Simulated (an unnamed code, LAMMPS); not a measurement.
## Charge trapping in glassy 46SiO2-16Al2O3-16BaO-16Li2O-5Sc2O3 (mol %) (121 atoms)

Does an extra electron or hole in glassy 46SiO2-16Al2O3-16BaO-16Li2O-5Sc2O3 (mol %) (121 atoms) stay spread out, or do the atoms trap it?

Main program and level: unnamed code; Kohn-Sham DFT, PBE, PAW (set soft_2), plane waves.

### Step 1. Starting point

The cell holds 121 atoms: 17 Si, 12 Al, 6 Ba, 12 Li, 4 Sc and 70 O. Its edges and angles: a = 11.589 Å, b = 11.589 Å, c = 11.589 Å, α = 90.0°, β = 90.0°, γ = 90.0°. 121 atoms (17 Si, 12 Al, 6 Ba, 12 Li, 4 Sc, 70 O) placed at random at 3.16 g/cm³, melted at 4000 K for 10 ps at fixed volume with the Morse and Coulomb pair potential with partial charges (Pedone, Malavasi, Menziani, Cormack and Segre, J. Phys. Chem. B 110, 11780 (2006)). Quenched from 4000 K to 300 K at 300 K/ps and fixed volume, held 10 ps at zero pressure, then minimised at fixed cell.

Limits known from the start: The quench rate of 300 K/ps is many orders above laboratory rates, so the cell is likely richer in defects and strain than a real sample. The network of bonds at the start is that of the classical potential that made the cell, and needn't be the one that DFT or experiment would give. Only the Γ point is sampled, in a cell whose shortest periodic width is 12 Å. Spin–orbit coupling is left out, which matters for the levels of the heavy elements.

### Step 2. Single point at the start

A single point comes first, to see the forces before anything moves.

The input, input.yaml:

```yaml
crystal:
  lattice:
    - [11.58873, 0.0, 0.0]
    - [0.0, 11.58873, 0.0]
    - [0.0, 0.0, 11.58873]
  atoms:
    - { symbol: Si, position: [0.19508, 0.26544, 0.59986] }
    - { symbol: Si, position: [0.75171, 0.93241, 0.02233] }
    - { symbol: Si, position: [0.40769, 0.77161, 0.97174] }
    - { symbol: Si, position: [0.99834, 0.67834, 0.22958] }
    - { symbol: Si, position: [0.3665, 0.56526, 0.50275] }
    - { symbol: Si, position: [0.68545, 0.59144, 0.64857] }
    - { symbol: Si, position: [0.86966, 0.22299, 0.9133] }
    - { symbol: Si, position: [0.96942, 0.98903, 0.17953] }
    - { symbol: Si, position: [0.54577, 0.59584, 0.13522] }
    - { symbol: Si, position: [0.94872, 0.59345, 0.72834] }
    - { symbol: Si, position: [0.97144, 0.45249, 0.97269] }
    - { symbol: Si, position: [0.89236, 0.96996, 0.57758] }
    - { symbol: Si, position: [0.32525, 0.04423, 0.67735] }
    - { symbol: Si, position: [0.38371, 0.16663, 0.21535] }
    - { symbol: Si, position: [0.42233, 0.29649, 0.80564] }
    - { symbol: Si, position: [0.32688, 0.92662, 0.29818] }
    - { symbol: Si, position: [0.59102, 0.42462, 0.45703] }
    - { symbol: Al, position: [0.48873, 0.95212, 0.48284] }
    - { symbol: Al, position: [0.19954, 0.56656, 0.0733] }
    - { symbol: Al, position: [0.70001, 0.81834, 0.48029] }
    - { symbol: Al, position: [0.73796, 0.74908, 0.20544] }
    - { symbol: Al, position: [0.17664, 0.81136, 0.11482] }
    - { symbol: Al, position: [0.92769, 0.96156, 0.85121] }
    - { symbol: Al, position: [0.33355, 0.67384, 0.27647] }
    - { symbol: Al, position: [0.84918, 0.20166, 0.18311] }
    - { symbol: Al, position: [0.17531, 0.5138, 0.65212] }
    - { symbol: Al, position: [0.43301, 0.22206, 0.50521] }
    - { symbol: Al, position: [0.35924, 0.55872, 0.83889] }
    - { symbol: Al, position: [0.28928, 0.80986, 0.53099] }
    - { symbol: Ba, position: [0.65808, 0.42448, 0.91675] }
    - { symbol: Ba, position: [0.16208, 0.13492, 0.98867] }
    - { symbol: Ba, position: [0.12766, 0.38632, 0.30958] }
    [... 83 atom lines left out ...]
    - { symbol: O, position: [0.65547, 0.70552, 0.57368] }
    - { symbol: O, position: [0.4642, 0.48339, 0.44808] }
    - { symbol: O, position: [0.52828, 0.46697, 0.1042] }
    - { symbol: O, position: [0.68351, 0.61328, 0.16424] }
    - { symbol: O, position: [0.06541, 0.90723, 0.85739] }
    - { symbol: O, position: [0.86109, 0.47435, 0.04999] }
kpoints:
  mp_grid: { grid: [1, 1, 1] }
hamiltonian:
  xc: pbe
scf:
  occupations: { method: fixed }
output:
  forces: true
```

Started as:

```console
$ dft run input.yaml --threads 4 --pin off --max-ram 8192MiB --backend cpu --events-out ev --progress --plain --runs-dir out
```

Numbers of over 12 decimals in the logs are rounded to 6 here.

What it wrote:

```text
Engine: dft, x86_64-unknown-linux-gnu
Pseudopotentials: kind: paw
Pseudopotential: Si, paw, valence charge 4, recommended cutoff 420 eV (normal), Si.paw
Pseudopotential: Al, paw, valence charge 3, recommended cutoff 420 eV (normal), Al.paw
Pseudopotential: Ba, paw, valence charge 10, recommended cutoff 420 eV (normal), Ba.paw
Pseudopotential: Li, paw, valence charge 3, recommended cutoff 420 eV (normal), Li.paw
Pseudopotential: Sc, paw, valence charge 11, recommended cutoff 420 eV (normal), Sc.paw
Pseudopotential: O, paw, valence charge 6, recommended cutoff 420 eV (normal), O.paw
[... 5 lines on functional and potentials left out ...]
Crystal: 121 atoms, lattice volume = 1556.351 Å³
Basis set: ecut = 420 eV, 30551 PW (Γ), exchange–correlation on 160×160×160 points (8 copies of the dense FFT grid, shifted against one another)
Bands: 453, of which v1, the nominal top of the filled ones, is band 332 counted from 1 (331 counted from 0)
Symmetry: 1 space group operations
Space group: P1 (ITA 1), of the structure as read, at distance tolerance 1.2e-4 Å
k-points: 1
[... 13 lines on functional and potentials left out ...]
Initial density: superposition of atomic densities (neutral atoms: chi_scale 0, normalization atom), corrected by the library's trained network
Initial wavefunctions: pseudopotential atomic-orbital guess
Functional: x = pbe(κ = 0.804, μ = 0.219515), c = pbe(β = 0.066725)
SCF iter   1: F=—  HF=-103829.111348 eV  |F-HF|=—  |Δ(HF+E_count)|=         —  Δρ=2.27e-3  dr2=1.32e-1  ethr=1.77e-3  ⟨swp⟩=5.0  Hψ=1559  notcnv=0  defer=119
preconditioner: auto → Resta (q_TF=auto, 2.367 Å⁻¹)  ε∞=3.5  [insulator: Δε(μ)=3.472 eV  Ē_g=14.542 eV  n_scr=364 (ndim 8)  ℏωp=23.0 eV  f_vac=0.084  ε∞_Penn≈3.5]
SCF iter   2: F=—  HF=-103829.100034 eV  |F-HF|=—  |Δ(HF+E_count)|=   1.13e-2  Δρ=1.21e-3  dr2=3.19e-2  ethr=1.98e-5  ⟨swp⟩=2.0  Hψ=692  notcnv=0  defer=119
SCF iter   3: F=—  HF=-103829.101348 eV  |F-HF|=—  |Δ(HF+E_count)|=   1.31e-3  Δρ=6.06e-4  dr2=1.02e-2  ethr=4.80e-6  ⟨swp⟩=3.0  Hψ=582  notcnv=0  defer=101
automatic band count: iteration 3 solves 435 bands in place of 453: the levels show a gap, and the empty bands left out lie too high to hold charge; the band table lists the bands solved (type scf.n_extra_bands for more)
SCF iter   4: F=—  HF=-103829.100951 eV  |F-HF|=—  |Δ(HF+E_count)|=   3.96e-4  Δρ=2.67e-4  dr2=1.29e-3  ethr=1.53e-6  ⟨swp⟩=2.0  Hψ=580  notcnv=0  defer=101
SCF iter   5: F=—  HF=-103829.100971 eV  |F-HF|=—  |Δ(HF+E_count)|=   2.00e-5  Δρ=1.51e-4  dr2=3.78e-4  ethr=1.94e-7  ⟨swp⟩=2.0  Hψ=643  notcnv=0  defer=101
SCF iter   6: F=—  HF=-103829.100994 eV  |F-HF|=—  |Δ(HF+E_count)|=   2.26e-5  Δρ=4.66e-5  dr2=4.03e-5  ethr=5.70e-8  ⟨swp⟩=2.0  Hψ=568  notcnv=0  defer=101
SCF iter   7: F=—  HF=-103829.101350 eV  |F-HF|=—  |Δ(HF+E_count)|=   3.56e-4  Δρ=2.21e-5  dr2=7.43e-6  ethr=6.07e-9  ⟨swp⟩=2.0  Hψ=763  notcnv=0  defer=101
SCF iter   8: F=—  HF=-103829.101354 eV  |F-HF|=—  |Δ(HF+E_count)|=   3.86e-6  Δρ=8.68e-6  dr2=1.39e-6  ethr=1.12e-9  ⟨swp⟩=2.0  Hψ=580  notcnv=0  defer=101
SCF iter   9: F=—  HF=-103829.101355 eV  |F-HF|=—  |Δ(HF+E_count)|=   1.38e-6  Δρ=3.96e-6  dr2=2.50e-7  ethr=2.09e-10  ⟨swp⟩=2.0  Hψ=580  notcnv=0  defer=101
SCF iter  10: F=-103829.101355 eV  HF=-103829.101355 eV  |F-HF|=1.28e-8  |Δ(HF+E_count)|=   1.02e-7  Δρ=1.82e-6  dr2=5.12e-8  ethr=1.51e-11  ⟨swp⟩=4.0  Hψ=1299  notcnv=0
SCF 1 converged in 10 iterations: F = -103829.101355 eV  dr2 = 5.12e-8
  greatest PAW one-centre occupation: 1.000 electrons in one spin orbital (limit 2), on the Li atom at site 45 (counted from 0), in its partial waves of l = 0
SCF converged after 10 iterations
Free energy (F): -103829.101355 eV
Harris-Foulkes:  -103829.101355 eV  (|F-HF|=1.28e-8)
Internal energy: -103829.101355 eV  (E = F + TS)
E sigma→0 (E₀):  -103829.101355 eV
Fermi energy:    5.176700 eV
--- Per-component energies (eV) ---
  E_band       = -3338.382339
  E_kinetic    = 15913.778789
  E_local      = -41646.046607  (includes V_loc(G=0)·N_el)
  E_nonlocal   = 4166.916692
  E_hartree    = 15529.796314
  E_xc         = -8234.217273
  E_vxc        = -9358.853122  (∫ρ·V_xc dr)
  E_paw        = -60873.028119  (= ΣΔE_a)
  E_vpaw       = -3473.945988  (= ΣTr[D̂ρ^β])
  E_aug_tail   = 0.177851  (compensation charges beyond the density's cutoff)
  E_ewald      = -28686.479002
  E_smearing   = -0.000000  (= −TS)
  E_closure    = 0.000000  (closes the sum)
  Σ components = -103829.101355   (vs F -103829.101355, Δ=0.00e0)
--- Forces (eV/Å), atoms counted from 1 ---
  atom   1  Si     1.76744361    -0.73922397    -0.17785090
  atom   2  Si     1.63021880    -0.46718635     0.37414619
  atom   3  Si    -0.00885717    -1.14694763     0.75979887
  atom   4  Si    -0.30922146     1.02678742    -0.08998448
  atom   5  Si     0.93569688     0.26605867     0.89261937
  atom   6  Si    -0.32592410     1.12483039    -0.36693155
  atom   7  Si    -0.27422830     0.64914954     0.76297569
  atom   8  Si    -0.03237132     0.14820560    -0.10868277
  atom   9  Si    -0.53900703     0.85102225    -0.31227697
  atom  10  Si    -0.03812315    -0.17714065     1.19680576
  atom  11  Si    -1.38369317     0.11810212    -0.58463171
  atom  12  Si    -0.22127030    -1.02796269     1.12958655
  atom  13  Si     0.33702109     1.16510461    -0.95453051
  atom  14  Si    -0.02376190    -1.16494333     1.15208479
[...]
atom 120  O      0.86015387    -0.67435002     0.23097816
  atom 121  O     -1.55594014     0.33728566     0.94598602
  max |Σ_I F_I| component: 1.03e-4 eV/Å
```

The job ended after 20 s (4 threads of Intel Xeon Platinum 8375C at 2.90GHz (Ice Lake), shared host; peak memory 2.2 GiB; 68 s of CPU time).

The r.m.s. force at the start is 0.89 eV/Å.

### Step 3. Relaxation

The atoms are relaxed in the fixed cell, aiming at the force tolerance of the input.

The input, input.yaml:

```yaml
crystal:
  lattice:
    - [11.58873, 0.0, 0.0]
    - [0.0, 11.58873, 0.0]
    - [0.0, 0.0, 11.58873]
  atoms:
    [... the 121 atom lines of step 2 ...]
kpoints:
  mp_grid: { grid: [1, 1, 1] }
hamiltonian:
  xc: pbe
scf:
  occupations: { method: fixed }
output:
  forces: true
relax:
  f_tol: 0.05
  max_steps: 120
```

What it wrote:

```text
[...]
Crystal: 121 atoms, lattice volume = 1556.351 Å³
Basis set: ecut = 420 eV, 30551 PW (Γ), exchange–correlation on 160×160×160 points (8 copies of the dense FFT grid, shifted against one another)
Bands: 453, of which v1, the nominal top of the filled ones, is band 332 counted from 1 (331 counted from 0)
Symmetry: 1 space group operations
[...]
k-points: 1
[...]
SCF iter   1: F=—  HF=-103829.111347 eV  |F-HF|=—  |Δ(HF+E_count)|=         —  Δρ=2.27e-3  dr2=1.32e-1  ethr=1.77e-3  ⟨swp⟩=5.0  Hψ=1559  notcnv=0  defer=119
[...]
SCF iter   6: F=-103829.101342 eV  HF=-103829.101330 eV  |F-HF|=1.19e-5  |Δ(HF+E_count)|=   3.84e-5  Δρ=4.69e-5  dr2=4.06e-5  ethr=9.41e-9  ⟨swp⟩=3.0  Hψ=1344  notcnv=0
SCF 1 converged in 6 iterations: F = -103829.101342 eV  dr2 = 4.06e-5
[...]
relax step   1: F+E_penalty+E_count = -103829.10134159 eV  Δ(F+E_penalty+E_count) = +0.000e0 eV  max|allowed force component| = 3.487e0 eV/Å  Δτ_max = 0.0000 Å  (6 SCF iters, dr2 threshold 6.25e-5 eV, accepted)
[... from here on, the SCF cycles and remarks between the steps are left out ...]
relax step   2: F+E_penalty+E_count = -103832.36964137 eV  Δ(F+E_penalty+E_count) = -3.268e0 eV  max|allowed force component| = 1.397e0 eV/Å  Δτ_max = 0.1946 Å  (8 SCF iters, dr2 threshold 1.00e-4 eV, accepted)
relax step   3: F+E_penalty+E_count = -103833.92446515 eV  Δ(F+E_penalty+E_count) = -1.555e0 eV  max|allowed force component| = 6.543e-1 eV/Å  Δτ_max = 0.1963 Å  (7 SCF iters, dr2 threshold 1.00e-4 eV, accepted)
relax step   4: F+E_penalty+E_count = -103834.27684645 eV  Δ(F+E_penalty+E_count) = -3.524e-1 eV  max|allowed force component| = 3.930e-1 eV/Å  Δτ_max = 0.2000 Å  (7 SCF iters, dr2 threshold 6.87e-5 eV, accepted)
relax step   5: F+E_penalty+E_count = -103834.45879205 eV  Δ(F+E_penalty+E_count) = -1.819e-1 eV  max|allowed force component| = 3.194e-1 eV/Å  Δτ_max = 0.1333 Å  (7 SCF iters, dr2 threshold 3.39e-5 eV, accepted)
relax step   6: F+E_penalty+E_count = -103834.58463609 eV  Δ(F+E_penalty+E_count) = -1.258e-1 eV  max|allowed force component| = 3.056e-1 eV/Å  Δτ_max = 0.0633 Å  (6 SCF iters, dr2 threshold 3.68e-5 eV, accepted)
relax step   7: F+E_penalty+E_count = -103834.69411147 eV  Δ(F+E_penalty+E_count) = -1.095e-1 eV  max|allowed force component| = 2.311e-1 eV/Å  Δτ_max = 0.1292 Å  (7 SCF iters, dr2 threshold 6.17e-5 eV, accepted)
relax step   8: F+E_penalty+E_count = -103834.78311800 eV  Δ(F+E_penalty+E_count) = -8.901e-2 eV  max|allowed force component| = 3.710e-1 eV/Å  Δτ_max = 0.2000 Å  (7 SCF iters, dr2 threshold 3.06e-5 eV, accepted)
relax step   9: F+E_penalty+E_count = -103834.82668807 eV  Δ(F+E_penalty+E_count) = -4.357e-2 eV  max|allowed force component| = 3.216e-1 eV/Å  Δτ_max = 0.1362 Å  (6 SCF iters, dr2 threshold 7.87e-5 eV, accepted)
relax step  10: F+E_penalty+E_count = -103834.87052745 eV  Δ(F+E_penalty+E_count) = -4.384e-2 eV  max|allowed force component| = 2.046e-1 eV/Å  Δτ_max = 0.1595 Å  (6 SCF iters, dr2 threshold 7.77e-5 eV, accepted)
relax step  11: F+E_penalty+E_count = -103834.93784516 eV  Δ(F+E_penalty+E_count) = -6.732e-2 eV  max|allowed force component| = 1.806e-1 eV/Å  Δτ_max = 0.1950 Å  (6 SCF iters, dr2 threshold 1.69e-5 eV, accepted)
relax step  12: F+E_penalty+E_count = -103835.00962571 eV  Δ(F+E_penalty+E_count) = -7.178e-2 eV  max|allowed force component| = 2.081e-1 eV/Å  Δτ_max = 0.1931 Å  (6 SCF iters, dr2 threshold 1.32e-5 eV, accepted)
relax step  13: F+E_penalty+E_count = -103835.07699485 eV  Δ(F+E_penalty+E_count) = -6.737e-2 eV  max|allowed force component| = 2.062e-1 eV/Å  Δτ_max = 0.1952 Å  (6 SCF iters, dr2 threshold 3.38e-5 eV, accepted)
relax step  14: F+E_penalty+E_count = -103835.16114346 eV  Δ(F+E_penalty+E_count) = -8.415e-2 eV  max|allowed force component| = 2.638e-1 eV/Å  Δτ_max = 0.1962 Å  (6 SCF iters, dr2 threshold 4.18e-5 eV, accepted)
relax step  15: F+E_penalty+E_count = -103835.24923656 eV  Δ(F+E_penalty+E_count) = -8.809e-2 eV  max|allowed force component| = 2.308e-1 eV/Å  Δτ_max = 0.1952 Å  (6 SCF iters, dr2 threshold 6.83e-5 eV, accepted)
relax step  16: F+E_penalty+E_count = -103835.26682908 eV  Δ(F+E_penalty+E_count) = -1.759e-2 eV  max|allowed force component| = 3.336e-1 eV/Å  Δτ_max = 0.1877 Å  (7 SCF iters, dr2 threshold 4.08e-5 eV, accepted)
relax step  17: F+E_penalty+E_count = -103835.31801029 eV  Δ(F+E_penalty+E_count) = -5.118e-2 eV  max|allowed force component| = 2.964e-1 eV/Å  Δτ_max = 0.1533 Å  (6 SCF iters, dr2 threshold 8.52e-5 eV, accepted)
relax step  18: F+E_penalty+E_count = -103835.34842696 eV  Δ(F+E_penalty+E_count) = -3.042e-2 eV  max|allowed force component| = 2.916e-1 eV/Å  Δτ_max = 0.1494 Å  (6 SCF iters, dr2 threshold 6.94e-5 eV, accepted)
relax step  19: F+E_penalty+E_count = -103835.38792606 eV  Δ(F+E_penalty+E_count) = -3.950e-2 eV  max|allowed force component| = 2.396e-1 eV/Å  Δτ_max = 0.2000 Å  (6 SCF iters, dr2 threshold 6.71e-5 eV, accepted)
relax step  20: F+E_penalty+E_count = -103835.40919614 eV  Δ(F+E_penalty+E_count) = -2.127e-2 eV  max|allowed force component| = 9.735e-2 eV/Å  Δτ_max = 0.0430 Å  (5 SCF iters, dr2 threshold 3.87e-5 eV, accepted)
relax step  21: F+E_penalty+E_count = -103835.41845490 eV  Δ(F+E_penalty+E_count) = -9.259e-3 eV  max|allowed force component| = 6.556e-2 eV/Å  Δτ_max = 0.0478 Å  (9 SCF iters, accepted)
relax step  22: F+E_penalty+E_count = -103835.43066762 eV  Δ(F+E_penalty+E_count) = -1.221e-2 eV  max|allowed force component| = 7.621e-2 eV/Å  Δτ_max = 0.1372 Å  (9 SCF iters, accepted)
relax step  23: F+E_penalty+E_count = -103835.44061651 eV  Δ(F+E_penalty+E_count) = -9.949e-3 eV  max|allowed force component| = 7.879e-2 eV/Å  Δτ_max = 0.1339 Å  (8 SCF iters, dr2 threshold 2.63e-6 eV, accepted)
relax step  24: F+E_penalty+E_count = -103835.45813818 eV  Δ(F+E_penalty+E_count) = -1.752e-2 eV  max|allowed force component| = 1.371e-1 eV/Å  Δτ_max = 0.1949 Å  (7 SCF iters, dr2 threshold 6.21e-6 eV, accepted)
relax step  25: F+E_penalty+E_count = -103835.48278510 eV  Δ(F+E_penalty+E_count) = -2.465e-2 eV  max|allowed force component| = 2.631e-1 eV/Å  Δτ_max = 0.1918 Å  (7 SCF iters, dr2 threshold 1.88e-5 eV, accepted)
relax step  26: F+E_penalty+E_count = -103835.51347185 eV  Δ(F+E_penalty+E_count) = -3.069e-2 eV  max|allowed force component| = 2.275e-1 eV/Å  Δτ_max = 0.1936 Å  (6 SCF iters, dr2 threshold 6.92e-5 eV, accepted)
relax step  27: F+E_penalty+E_count = -103835.54016306 eV  Δ(F+E_penalty+E_count) = -2.669e-2 eV  max|allowed force component| = 1.294e-1 eV/Å  Δτ_max = 0.1923 Å  (6 SCF iters, dr2 threshold 3.87e-5 eV, accepted)
relax step  28: F+E_penalty+E_count = -103835.55919047 eV  Δ(F+E_penalty+E_count) = -1.903e-2 eV  max|allowed force component| = 1.119e-1 eV/Å  Δτ_max = 0.1152 Å  (7 SCF iters, dr2 threshold 5.41e-6 eV, accepted)
relax step  29: F+E_penalty+E_count = -103835.57085961 eV  Δ(F+E_penalty+E_count) = -1.167e-2 eV  max|allowed force component| = 1.040e-1 eV/Å  Δτ_max = 0.0455 Å  (6 SCF iters, dr2 threshold 4.05e-6 eV, accepted)
relax step  30: F+E_penalty+E_count = -103835.49595182 eV  Δ(F+E_penalty+E_count) = +7.491e-2 eV  max|allowed force component| = 7.057e-1 eV/Å  Δτ_max = 0.2000 Å  (8 SCF iters, dr2 threshold 8.11e-6 eV, rejected (line search))
relax step  31: F+E_penalty+E_count = -103835.58933715 eV  Δ(F+E_penalty+E_count) = -1.848e-2 eV  max|allowed force component| = 1.490e-1 eV/Å  Δτ_max = 0.0991 Å  (9 SCF iters, accepted)
relax step  32: F+E_penalty+E_count = -103835.59346171 eV  Δ(F+E_penalty+E_count) = -4.125e-3 eV  max|allowed force component| = 1.928e-1 eV/Å  Δτ_max = 0.0503 Å  (6 SCF iters, dr2 threshold 1.92e-5 eV, accepted)
relax step  33: F+E_penalty+E_count = -103835.60031106 eV  Δ(F+E_penalty+E_count) = -6.849e-3 eV  max|allowed force component| = 8.089e-2 eV/Å  Δτ_max = 0.0159 Å  (5 SCF iters, dr2 threshold 3.72e-5 eV, accepted)
relax step  34: F+E_penalty+E_count = -103835.60666782 eV  Δ(F+E_penalty+E_count) = -6.357e-3 eV  max|allowed force component| = 9.746e-2 eV/Å  Δτ_max = 0.0801 Å  (9 SCF iters, accepted)
relax step  35: F+E_penalty+E_count = -103835.61742944 eV  Δ(F+E_penalty+E_count) = -1.076e-2 eV  max|allowed force component| = 7.715e-2 eV/Å  Δτ_max = 0.0741 Å  (9 SCF iters, accepted)
relax step  36: F+E_penalty+E_count = -103835.62342597 eV  Δ(F+E_penalty+E_count) = -5.997e-3 eV  max|allowed force component| = 7.669e-2 eV/Å  Δτ_max = 0.0802 Å  (7 SCF iters, dr2 threshold 3.73e-6 eV, accepted)
relax step  37: F+E_penalty+E_count = -103835.62872816 eV  Δ(F+E_penalty+E_count) = -5.302e-3 eV  max|allowed force component| = 6.531e-2 eV/Å  Δτ_max = 0.0515 Å  (6 SCF iters, dr2 threshold 3.69e-6 eV, accepted)
relax step  38: F+E_penalty+E_count = -103835.63380786 eV  Δ(F+E_penalty+E_count) = -5.080e-3 eV  max|allowed force component| = 5.658e-2 eV/Å  Δτ_max = 0.0451 Å  (6 SCF iters, dr2 threshold 3.09e-6 eV, accepted)
relax step  39: F+E_penalty+E_count = -103835.63540542 eV  Δ(F+E_penalty+E_count) = -1.598e-3 eV  max|allowed force component| = 7.166e-2 eV/Å  Δτ_max = 0.0473 Å  (9 SCF iters, accepted)
relax step  40: F+E_penalty+E_count = -103835.59156545 eV  Δ(F+E_penalty+E_count) = +4.384e-2 eV  max|allowed force component| = 1.767e-1 eV/Å  Δτ_max = 0.1410 Å  (9 SCF iters, dr2 threshold 3.85e-6 eV, rejected (line search))
relax step  41: F+E_penalty+E_count = -103835.63988188 eV  Δ(F+E_penalty+E_count) = -4.476e-3 eV  max|allowed force component| = 2.885e-2 eV/Å  Δτ_max = 0.0240 Å  (10 SCF iters, accepted)
SCF converged after 10 iterations
Free energy (F): -103835.639882 eV
[...]
Internal energy: -103835.639882 eV  (E = F + TS)
E sigma→0 (E₀):  -103835.639882 eV
Fermi energy:    4.894532 eV
[...]
Σ components = -103835.639882   (vs F -103835.639882, Δ=0.00e0)
--- Forces (eV/Å), atoms counted from 1 ---
  atom   1  Si    -0.01607043     0.00755160    -0.00955923
  atom   2  Si     0.01763849    -0.00272999     0.02515928
  atom   3  Si    -0.00456231    -0.00388216    -0.00148341
  atom   4  Si     0.00824355     0.00116813     0.00173233
[...]
atom 121  O      0.00529459    -0.00437412    -0.00427895
  max |Σ_I F_I| component: 1.67e-4 eV/Å
--- Relaxed structure (41 steps of the walk, 39 accepted, 0 SCFs on fresh bases) ---
  F+E_penalty+E_count = -103835.63988188 eV   max|allowed force component| = 2.885e-2 eV/Å
  atoms:
    - { symbol: Si, position: [0.185990, 0.260366, 0.569266] }
    - { symbol: Si, position: [0.760541, 0.924056, 0.014985] }
    - { symbol: Si, position: [0.391968, 0.755341, 0.979282] }
    - { symbol: Si, position: [1.004944, 0.666682, 0.257803] }
[...]
- { symbol: O, position: [0.853469, 0.496015, 0.050021] }
```

It took 9.7 min on 4 threads; peak memory 2.2 GiB.

The relaxation converged after 41 steps, 6.54 eV below its start, with a largest force component of 0.029 eV/Å.

[end of part 1 of 4]

[Logs are printed without paths, hosts, clocks, repeated set-up lines and the standing remarks that a program may print on its own settings, such as how far it seeks lower states.]

[Hosts, paths, dates, database ids (printed as entryN), source tags and the programs' standing remarks are cut or masked in the printed files.]
